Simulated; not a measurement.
# AlN (P6_3mc): Bi_Al, q = +1, part 2 of 2

One charge state (+1) of a substitutional impurity in AlN (P6_3mc), run in a cell of 72 host atoms with 1 Al taken out and 1 Bi put in.

Plane-wave PAW DFT, r2SCAN; relaxation and single points of a defect supercell at fixed charge in a uniform background.

So far. Step 3 (Single point): Under r2SCAN at the first k-point of a 2×2×2 shifted mesh, the highest filled state is spin up, spread over 7 of 72 atoms, and the lowest empty one, 0.85 eV above it, is spin down, spread over 7 of 72 atoms.

**4. One more run at this charge**

A result that moves with a numerical setting isn't converged in it, so settings are changed against the first run's last step.

File qp1_M1.try0/input.yaml:

```yaml
crystal:
  lattice:
    - [9.32008818, 9.0e-08, 0.0]
    - [-4.66004417, 8.07143309, 0.0]
    - [0.0, 0.0, 9.95712071]
  atoms:
    - { symbol: Al, position: [0.22172587, 0.11023225, 0.24910666] }
    - { symbol: Al, position: [0.10472634, 0.2151384, 0.50043186] }
    - { symbol: "N", position: [0.22229678, 0.1117629, 0.44072338] }
    - { symbol: "N", position: [0.10959319, 0.21845553, 0.18875268] }
    - { symbol: Al, position: [0.22199186, 0.11057654, 0.74977673] }
    - { symbol: Al, position: [0.10907545, 0.21870919, 1.00016855] }
    - { symbol: "N", position: [0.22164074, 0.11056003, 0.93938368] }
    - { symbol: "N", position: [0.11187124, 0.22314142, 0.69056822] }
    - { symbol: Al, position: [0.21589349, 0.44108557, 0.23965931] }
    - { symbol: Al, position: [0.10432662, 0.55541848, 0.50012726] }
    - { symbol: "N", position: [0.19148859, 0.42870428, 0.42907434] }
    - { symbol: "N", position: [0.10958922, 0.5570717, 0.18883293] }
    - { symbol: Al, position: [0.21499517, 0.44064863, 0.76009463] }
    - { symbol: Al, position: [0.10904666, 0.55687472, 1.00020373] }
    - { symbol: "N", position: [0.21869846, 0.44284818, 0.9477587] }
    - { symbol: "N", position: [0.11189121, 0.55446397, 0.6902632] }
    - { symbol: Al, position: [0.22178863, 0.77790943, 0.24911765] }
    - { symbol: Al, position: [0.11106693, 0.88856529, 0.49939433] }
    - { symbol: "N", position: [0.22247912, 0.77718787, 0.4407428] }
    - { symbol: "N", position: [0.11114961, 0.88851907, 0.19055831] }
    - { symbol: Al, position: [0.22201013, 0.77763749, 0.74959886] }
    - { symbol: Al, position: [0.11095095, 0.8886767, 0.99964933] }
    - { symbol: "N", position: [0.22165381, 0.77800231, 0.93923871] }
    - { symbol: "N", position: [0.11118103, 0.88846388, 0.68931767] }
    - { symbol: Al, position: [0.55546977, 0.11111563, 0.24915164] }
    - { symbol: Al, position: [0.44389969, 0.21593402, 0.50020757] }
    - { symbol: "N", position: [0.55607818, 0.11194631, 0.43959214] }
    - { symbol: "N", position: [0.44260041, 0.21873215, 0.18889223] }
    - { symbol: Al, position: [0.55613716, 0.11133962, 0.74958826] }
    - { symbol: Al, position: [0.44280642, 0.21883719, 1.00024928] }
    - { symbol: "N", position: [0.55552942, 0.11132537, 0.93905266] }
    - { symbol: "N", position: [0.44506192, 0.22333311, 0.690357] }
    - { symbol: Al, position: [0.55821675, 0.44145809, 0.23997042] }
    - { symbol: Bi, position: [0.4435726, 0.55622604, 0.50146446] }
    - { symbol: "N", position: [0.5691491, 0.43050252, 0.42951925] }
    - { symbol: "N", position: [0.44436183, 0.55537693, 0.1940874] }
    - { symbol: Al, position: [0.55884611, 0.44079545, 0.75999797] }
    - { symbol: Al, position: [0.44422298, 0.5554362, 1.00002289] }
    - { symbol: "N", position: [0.55669126, 0.44294725, 0.94767027] }
    - { symbol: "N", position: [0.4443868, 0.55520737, 0.72358552] }
    - { symbol: Al, position: [0.55862673, 0.78384221, 0.23961427] }
    - { symbol: Al, position: [0.44426259, 0.89538686, 0.50013022] }
    - { symbol: "N", position: [0.57102703, 0.80834859, 0.42896595] }
    - { symbol: "N", position: [0.44264224, 0.8901622, 0.18881572] }
    - { symbol: Al, position: [0.5589974, 0.78465462, 0.76011901] }
    - { symbol: Al, position: [0.44279418, 0.89063046, 1.00019264] }
    - { symbol: "N", position: [0.5567988, 0.78094726, 0.94778399] }
    - { symbol: "N", position: [0.44518151, 0.88776958, 0.69027306] }
    - { symbol: Al, position: [0.88870519, 0.1109869, 0.24901553] }
    - { symbol: Al, position: [0.77751976, 0.22215701, 0.49912251] }
    - { symbol: "N", position: [0.88813651, 0.111613, 0.43956912] }
    - { symbol: "N", position: [0.77777151, 0.22191292, 0.19007334] }
    - { symbol: Al, position: [0.88834032, 0.11130134, 0.7497091] }
    - { symbol: Al, position: [0.77757185, 0.22209177, 0.99936153] }
    - { symbol: "N", position: [0.88837121, 0.11128308, 0.93911465] }
    - { symbol: "N", position: [0.7777964, 0.22186654, 0.68942388] }
    - { symbol: Al, position: [0.88860081, 0.44421601, 0.2491368] }
    - { symbol: Al, position: [0.78374276, 0.55574606, 0.50020137] }
    - { symbol: "N", position: [0.8877632, 0.44360076, 0.43958925] }
    - { symbol: "N", position: [0.78096038, 0.55704048, 0.18888754] }
    - { symbol: Al, position: [0.88831576, 0.44352444, 0.74958673] }
    - { symbol: Al, position: [0.78080449, 0.55683212, 1.00023665] }
    - { symbol: "N", position: [0.88833451, 0.44412815, 0.93904654] }
    - { symbol: "N", position: [0.77633443, 0.55460307, 0.69035963] }
    - { symbol: Al, position: [0.88942345, 0.7779212, 0.24910203] }
    - { symbol: Al, position: [0.78456586, 0.89501357, 0.50040886] }
    - { symbol: "N", position: [0.88785091, 0.77733956, 0.44071543] }
    - { symbol: "N", position: [0.78126986, 0.8901167, 0.18871928] }
    - { symbol: Al, position: [0.88905925, 0.77766203, 0.74976031] }
    - { symbol: Al, position: [0.78096666, 0.89058376, 1.00015625] }
    - { symbol: "N", position: [0.88906728, 0.77798092, 0.9393682] }
    - { symbol: "N", position: [0.77649347, 0.88779071, 0.69054813] }
  host:
    repeats: [3, 3, 2]
    atoms:
      - { symbol: Al, position: [0.66666667, 0.33333333, 0.49920451] }
      - { symbol: Al, position: [0.33333333, 0.66666667, 0.99920451] }
      - { symbol: "N", position: [0.66666667, 0.33333333, 0.88079549] }
      - { symbol: "N", position: [0.33333333, 0.66666667, 0.38079549] }
total_charge: 1
basis:
  ecutwfc: 500
  xc_grid: 2
hamiltonian:
  xc: r2scan
kpoints:
  mp_grid: { grid: [1, 1, 1], shift: [0.0, 0.0, 0.0] }
magnetization:
  spin_polarized: true
  initial_magnetization: 1
  spin_locking: { lock_magnetization: hard }
scf:
  occupations: { method: fixed }
  algorithm: density_mixing
  max_iter: 100
output:
  forces: true
  eigenvalues: true
  charged_corrections:
    epsilon: [4.48, 4.48, 4.71]
    static_epsilon: [8.13, 8.13, 9.66]
    defect_position: [0.444444, 0.555556, 0.499602]
accuracy: low
```

On the command line:

```console
> dft run input.yaml --threads 4 --pin off --max-ram 7536MiB --backend cpu --events-out ev --progress --plain --runs-dir out
```

The job ended after 31 s (4 threads of Arm Neoverse V1, shared host; peak memory 1.8 GiB).

The run converged with other settings, drawn as a test and not checked for convergence; the results below rest on the first set.

What was changed: scf.algorithm = "density_mixing", accuracy = "low" and kpoints.mp_grid.shift = [0.0, 0.0, 0.0] (was [0.25, 0.25, 0.25]).

Its energy stands 4.075 eV above that of the sound run.

From the caveats of place-levels on the r2SCAN run of this state at a 2×2×2 shifted mesh, each cut to its opening words:

- charge +1 (1 μB): its displacements don't fall off away from the defect: farther atoms stand 0.021 Å off the host's places
- charge +1 (1 μB): flagged: stability check not made

**5. What came out**

| Quantity | Value |
| --- | --- |
| charge | +1 |
| total moment | 1.00 μB, locked in the input |
| energy gained in the first finished relaxation of this state as set up | 6.38 eV, from the randomly displaced start |
| largest displacement from the ideal sites | 0.33 Å |
| neighbours of Bi34 | N 2.15, N 2.16, N 2.16, N 2.21, N 3.06, Al 3.16, Al 3.16, Al 3.17, Al 3.17, Al 3.17, Al 3.17, Al 3.17, Al 3.17, Al 3.18 Å |
| correction by place-levels, image charge and alignment (r2SCAN) | 0.66 eV |
| move of Bi34 off its site | 0.02 Å |
| highest filled state at the first k-point | spin up, spread over 7 of 72 atoms |
| lowest empty state at the first k-point | 0.85 eV above it, spin down, spread over 7 of 72 atoms |
| largest moment in an atom's sphere | 0.19 μB on N40 |
| largest contact hyperfine coupling | 18452 MHz (209Bi, Bi34) |

At charge +1 the cell relaxes by 6.38 eV from its start (a figure that depends in part on that start) in its first finished relaxation; after the last one (r2SCAN) atoms stand up to 0.33 Å from the ideal sites; at the first k-point the highest filled state is spread over 7 of 72 atoms and the lowest empty one lies 0.85 eV above it. place-levels (r2SCAN) holds charge +1 at 1 μB, and puts (+1/0) at 2.07 eV above the valence top, with a gap of 4.88 eV. The energy fell by 6.383 eV from the randomly displaced start; against the sites as typed, N40 ends farthest off, by 0.33 Å, once the mean shift is taken out. Against a neutral run at the same places, place-levels reads the difference in charge as narrow (1.08 Å where it is widest against the cell, wide from 1.40 Å); the carrier so read can be that of either run. Limits: r2SCAN makes the gap too small and tends to spread out bound carriers; spin–orbit coupling, which can matter with heavy atoms, is left out.

[Logs are printed without paths, hosts, clocks, repeated set-up lines and the standing remarks that a program may print on its own settings, such as how far it seeks lower states.]

[Hosts, paths, dates, database ids (printed as entryN), source tags and the programs' standing remarks are cut or masked in the printed files.]

[A defect's name tells the site on which it was built; relaxed atoms can leave that site.]

[For some hosts the program warned that the k-mesh of the response run may be too coarse for force constants and the static dielectric constant; such warnings are not shown here.]
